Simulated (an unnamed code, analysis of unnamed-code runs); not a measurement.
**Where V_F puts its levels in the gap of ScOF (P2_1/c)**

Aim: at which Fermi levels does V_F in ScOF (P2_1/c) change its charge? The model is a cell of 48 host atoms with 1 F taken out.

Program: the unnamed code. Level of theory: place-levels on LDA runs: charge-transition levels and formation energies with image-charge correction and potential alignment at the atomic sites. Results are calculated unless marked as measured.

### 1. The starting structure

The cell holds 47 atoms: 16 Sc, 16 O and 15 F. Cell: a = 9.350 Å, b = 8.304 Å, c = 9.350 Å, α = 109.8°, β = 114.4°, γ = 108.8°. It derives from ScOF (space group P2_1/c). Nearest the centre at fractional (0.492, 0.800, 0.634): Sc11 at 2.10 Å, Sc14 at 2.15 Å, Sc1 at 2.22 Å, O21 at 2.52 Å, F43 at 2.53 Å, F46 at 2.69 Å, F45 at 2.69 Å, F37 at 2.73 Å.

Screening for the image-charge correction: ε∞ = principal values (3.32, 3.97, 4.06), ε0 = principal values (9.11, 14.46, 15.47), from a response run on this crystal (DFPT, PBEsol) at that run's own cell.

The cell's shortest repeat is 8.3 Å.

### 2. Charge states

A transition level is the Fermi level at which two charge states cost the same, so each charge needs its own total energy, at its own relaxed structure.

Each atom starts 0.08 Å or so off its site in a random direction. Forces are taken at the zone centre alone. The cell holds 1 electron fewer than the neutral one, with a uniform background that keeps it neutral on the whole.

The sampling was tested on the host first: at the k-points planned (1x1x1 Gamma-centred) its energy lies 0.003 eV an atom from the dense-mesh value, under the bound of 0.02 eV set for this test; that bounds the host's error, not the defect's.

One of the inputs; charge, spin and start change from state to state.

File qp1.relax_smeared/input.yaml:

```yaml
crystal:
  lattice:
    - [-5.9865333, 5.06681569, 5.09065811]
    - [4.1971441, -5.06681569, 5.0671011]
    - [5.9865333, 5.06681569, -5.09065811]
  atoms:
    - { symbol: Sc, position: [0.3795002, 0.49036002, 0.58164504] }
    - { symbol: Sc, position: [0.3795002, 0.99036002, 0.08164504] }
    - { symbol: Sc, position: [0.8795002, 0.49036002, 0.08164504] }
[... 1 atom line left out ...]
    - { symbol: Sc, position: [0.09128502, 0.25963998, 0.13914018] }
[... 1 atom line left out ...]
    - { symbol: Sc, position: [0.59128502, 0.25963998, 0.63914018] }
    - { symbol: Sc, position: [0.59128502, 0.75963998, 0.13914018] }
[... 3 atom lines left out ...]
    - { symbol: Sc, position: [0.6204998, 0.50963998, 0.41835496] }
    - { symbol: Sc, position: [0.40871498, 0.24036002, 0.86085982] }
[... 1 atom line left out ...]
    - { symbol: Sc, position: [0.90871498, 0.24036002, 0.36085982] }
[... 5 atom lines left out ...]
    - { symbol: O, position: [0.36718656, 0.47144633, 0.35053235] }
    - { symbol: O, position: [0.36718656, 0.97144633, 0.85053235] }
    - { symbol: O, position: [0.86718656, 0.47144633, 0.85053235] }
[... 4 atom lines left out ...]
    - { symbol: O, position: [0.62091397, 0.72144633, 0.35425977] }
    - { symbol: O, position: [0.13281344, 0.02855367, 0.64946765] }
[... 1 atom line left out ...]
    - { symbol: O, position: [0.63281344, 0.02855367, 0.14946765] }
[... 1 atom line left out ...]
    - { symbol: F, position: [0.49153777, 0.30013395, 0.13429603] }
[... 4 atom lines left out ...]
    - { symbol: F, position: [0.33416209, 0.94986605, 0.44140382] }
[... 1 atom line left out ...]
    - { symbol: F, position: [0.83416209, 0.94986605, 0.94140382] }
[... 1 atom line left out ...]
    - { symbol: F, position: [0.00846223, 0.69986605, 0.36570397] }
[... 1 atom line left out ...]
    - { symbol: F, position: [0.50846223, 0.69986605, 0.86570397] }
[... 1 atom line left out ...]
    - { symbol: F, position: [0.16583791, 0.55013395, 0.55859618] }
    - { symbol: F, position: [0.66583791, 0.05013395, 0.55859618] }
    - { symbol: F, position: [0.66583791, 0.55013395, 0.05859618] }
  supercell: [1, 1, 1]
  defects: [{ vacancy: 33 }]
total_charge: 1
basis:
  ecutwfc: 420
  xc_grid: 2
hamiltonian:
  xc: lda
kpoints:
  mp_grid: { grid: [1, 1, 1] }
scf:
  occupations: { method: fermi_dirac, width: 0.01 }
  max_iter: 100
output:
  forces: true
  charged_corrections:
    epsilon: [[3.33, 0.0, -0.09], [0.0, 4.06, 0.0], [-0.09, 0.0, 3.96]]
    static_epsilon: [[9.23, 0.0, -0.78], [0.0, 15.47, 0.0], [-0.78, 0.0, 14.34]]
relax:
  f_tol: 0.01
  max_steps: 80
  random_displacement: { amplitude: 0.08, seed: 7 }
checkpoint:
  write: "../qp1.relax_smeared.run"
  compress: false
  write_wavefunctions: true
  write_every: 100000
```

Launch:

```sh
dft run input.yaml --threads 4 --pin off --max-ram 7536MiB --backend cpu --events-out ev --progress --plain --runs-dir out
```

The run of this state that the levels use, under LDA:

File qp1.point/input.yaml:

```yaml
crystal:
  checkpoint: "../qp1.relax_smeared.run"
  host: checkpoint
total_charge: 1
basis:
  ecutwfc: 420
  xc_grid: 2
hamiltonian:
  xc: lda
kpoints:
  mp_grid: { grid: [1, 1, 1] }
scf:
  occupations: { method: fermi_dirac, width: 0.01 }
  max_iter: 100
output:
  forces: true
  eigenvalues: true
  charged_corrections:
    epsilon: [[3.33, 0.0, -0.09], [0.0, 4.06, 0.0], [-0.09, 0.0, 3.96]]
    static_epsilon: [[9.23, 0.0, -0.78], [0.0, 15.47, 0.0], [-0.78, 0.0, 14.34]]
    defect_position: [0.491538, 0.800134, 0.634296]
  eigenstates: { localisation: true }
  populations: true
  band_densities: [{ bands: [v1, v1] }, { bands: [c1, c1] }]
  write_density: true
  write_potential: true
  volumetric_format: npy
checkpoint:
  write: "../qp1.point.run"
  compress: false
  write_wavefunctions: false
  write_every: 100000
```

Relaxations under LDA at the zone centre alone; times on 4 threads of Intel Xeon 6975P-C (Granite Rapids), shared host:

```
charge  moment (μB)  occupations    outcome  steps  largest displacement against the far atoms (Å)   time
    +1            0  fermi-dirac  converged      6                                            0.26  9.5 s
     0            1  fermi-dirac  converged      6                                            0.10   20 s
```

Single points under LDA at the zone centre alone; times on 4 threads of Intel Xeon 6975P-C (Granite Rapids), shared host:

```
charge  moment (μB)  occupations    outcome   time
    +1            0  fermi-dirac  converged  2.6 s
     0            1  fermi-dirac  converged   11 s
```

Distances (Å) from the ideal centre to the nearest atoms after relaxation with LDA:

```
charge  moment (μB)       1.       2.       3.      4.       5.      6.
     0            1  Sc 2.11  Sc 2.19  Sc 2.26  O 2.43   F 2.49  F 2.65
    +1            0  Sc 2.24   O 2.27  Sc 2.31  F 2.34  Sc 2.36  F 2.45
```

### 3. Placing the levels, LDA

A charged cell interacts with its images and the background, and its potential has another zero than the host's. place-levels removes the first by a point-charge model, screened by the static dielectric constant since the ions have relaxed around the charge, and the second by comparing potentials at atoms far from the defect.

The host is a run of the defect-free crystal in the same cutoffs, grids and k-points, so that basis and sampling errors cancel in part in the differences. Its band edges come from a run of the primitive cell that searches the zone for them. Chemical potentials are energies per atom of F (F2 molecule), run with the same functional and cutoff.

File levels.point.yaml:

```yaml
host:
  run: host.point.run
  levels_from: { run: edges.point.run }
states: [qp1.point.run, q0_M1.point.run]
geometry_from:
  qp1.point.run: qp1.relax_smeared.run
  q0_M1.point.run: q0_M1.relax_smeared.run
  host.point.run: host.relax.run
chemical_potentials:
  F:
    energy: -790.693682
    dataset: <sha256 of the dataset>
epsilon:
  - [3.33, 0.0, -0.09]
  - [0.0, 4.06, 0.0]
  - [-0.09, 0.0, 3.96]
static_epsilon:
  - [9.23, 0.0, -0.78]
  - [0.0, 15.47, 0.0]
  - [-0.78, 0.0, 14.34]
vertical:
  - { from: qp1.point.run, to: qp1.point_neutral.run }
```

Launch:

```sh
dft place-levels levels.point.yaml -- --threads 4 --pin off --max-ram 7536MiB
```

Numbers of over 12 decimals in the logs are rounded to 6 here.

The log of the run:

```text
[... repeated set-up lines and file paths are left out, and long positions are rounded to six places ...]
(+1/0) 3.735 eV above the valence edge, 0.811 eV under the conduction edge
formation energy of charge +1: +2.937 eV with the Fermi level at the valence edge
formation energy of charge 0: +6.672 eV with the Fermi level at the valence edge
vertical +1 to 0: no energy, since no alignment is typed
  the change from vertical[0].from (qp1.point.run) to vertical[0].to (qp1.point_neutral.run): by its potential at epsilon [[3.33, 0, -0.09], [0, 4.06, 0], [-0.09, 0, 3.96]] it stands at 0.489 0.820 0.633, with an rms radius of about 2.4 Å (1.1 1.3 1.6 Å [...]
  edges by lda of host.levels_from (edges.point.run), its mesh sampled to repeats of 30.40 Å (the valence edge +0.002 eV and the conduction edge -0.119 eV from those of the host's own run), gap 4.546 eV; the host is sampled to repeats of 8.30 Å
  the defect's cells are sampled to repeats of 8.30 Å, like sampling
  charge +1: -54323.8968 eV with its correction of +0.017 eV, at epsilon [[9.23, 0, -0.78], [0, 15.47, 0], [-0.78, 0, 14.34]], aligned at sites: -0.1856 eV, mean over 20 atomic sites at or beyond 4.15 Å from the host's site at [0.4878, 0.7988, 0.6331] by the [...]
  charge 0: +0.000 eV for its dipole among its images, +0.000 omitted
  of states[0] (qp1.point.run): it parts from the run at its places by a charge that spreads by about 1.6 Å along one vector (1.2 Å or more is wide), by its potential at epsilon [[3.33, 0, -0.09], [0, 4.06, 0], [-0.09, 0, 3.96]], taken for that of held ions [...]
  of states[1] (q0_M1.point.run): its only k-point is the zone centre, where a defect's energies can be off by tenths of an eV or more: see "From the zone centre to a mesh" in the quickstart; [...]
  of vertical[0].from (qp1.point.run): its only k-point is the zone centre, where a defect's energies can be off by tenths of an eV or more: see "From the zone centre to a mesh" in the quickstart; [...]
  of vertical[0].to (qp1.point_neutral.run): its only k-point is the zone centre, where a defect's energies can be off by tenths of an eV or more: see "From the zone centre to a mesh" in the quickstart; [...]
```

The job ended after 0.15 s (4 threads of Intel Xeon 6975P-C (Granite Rapids), shared host).

Levels between the charges placed, in eV above the valence top:

```
     gap (eV)  (+1/0)
LDA      4.55    3.73
```

Corrections by state:

```
charge  moment (μB)  image terms and alignment (eV)  band filling (eV)                                 ε used  over the lowest of its charge, as the program ranks them, band filling apart (eV)
    +1          0.0                           0.017                  -  principal values (9.11, 14.46, 15.47)                                                                              0.000
     0          1.0                           0.000                  -                                      -                                                                              0.000
```

The charged structures listed were also run neutral, and place-levels reads from each pair, by the potential or the spins, how wide the charge is by which they differ; that can be the carrier of either run.

```
charge  rms radius (Å)  spread where it is widest against the cell (Å)  wide from (Å)  reading
    +1             2.4                                            1.60           1.23     wide
```

The neutral runs of these pairs need not share the spin of the lowest neutral state, and very wide values only mean spread over the cell.

From the program's caveats on the states, each cut to its opening words:

- charge +1: it parts from the run at its places by a charge that spreads by about 1.6 Å along one vector (1.2 Å or more is wide), by its potential at epsilon [[3.33, 0, [...]
- charge +1, 0 (1 μB): its only k-point is the zone centre, where a defect's energies can be off by tenths of an eV or more
- charge +1: its displacements don't fall off away from the defect: farther atoms stand 0.054 Å off the host's places
- charge 0 (1 μB): its displacements don't fall off away from the defect: farther atoms stand 0.015 Å off the host's places
- charge 0 (1 μB): flagged: stability check not made

Chemical potentials of the elements' reference phases, run alike. Formation energy by charge state (elemental references; gap 4.55 eV):

```
charge  at valence top (eV)  at conduction bottom (eV)  correction included (eV)
    +1                 2.94                       7.48                      0.02
     0                 6.67                       6.67                      0.00
```

Fermi level (eV), lowest formation energy (eV) and a bar from the least value:
```
     0.00       2.94 
     0.41       3.35 ###
     0.83       3.76 #######
     1.24       4.18 ##########
     1.65       4.59 #############
     2.06       5.00 #################
     2.48       5.42 ####################
     2.89       5.83 #######################
     3.31       6.24 ###########################
     3.72       6.66 ##############################
     4.13       6.67 ##############################
     4.55       6.67 ##############################
```

### 4. What came out

```json
{
  "gap of the host": "4.55 eV (LDA)",
  "level (plus 1/0)": "3.73 eV above the valence top",
  "lowest of the charges placed, just above the valence top (0.02 eV)": "+1",
  "lowest of the charges placed, just below the conduction bottom (0.02 eV)": "0",
  "lowest formation energy at mid-gap of the charges run, elemental references": "5.21 eV"
}
```

Of the charges placed (0 and +1), the lowest changes at 3.73 eV (+1/0) above the valence top, in a gap of 4.55 eV. Charges above +1 and below 0 were not placed, so these runs say nothing of levels that involve them. States placed: +1 at 0 μB; 0 at 1 μB. Other spin states or structures, where not listed, weren't placed. What this leaves open: sampling at the zone centre alone can move energies of charged and open-shell states by tenths of an eV or more in cells of this size; the images are only 8.3 Å apart; LDA makes the gap too small and tends to spread out bound carriers; where a gas molecule sets a chemical potential or the host's formation energy, its binding is uncorrected.

[Logs are printed without paths, hosts, clocks, repeated set-up lines and the standing remarks that a program may print on its own settings, such as how far it seeks lower states.]

[Hosts, paths, dates, database ids (printed as entryN), source tags and the programs' standing remarks are cut or masked in the printed files.]

[Where a table of states has a column of steps, it counts the stored structures, which are thinned; the runs took as many ionic steps or more.]

[A defect's name tells the site on which it was built; relaxed atoms can leave that site.]

[For some hosts the program warned that the k-mesh of the response run may be too coarse for force constants and the static dielectric constant; such warnings are not shown here.]
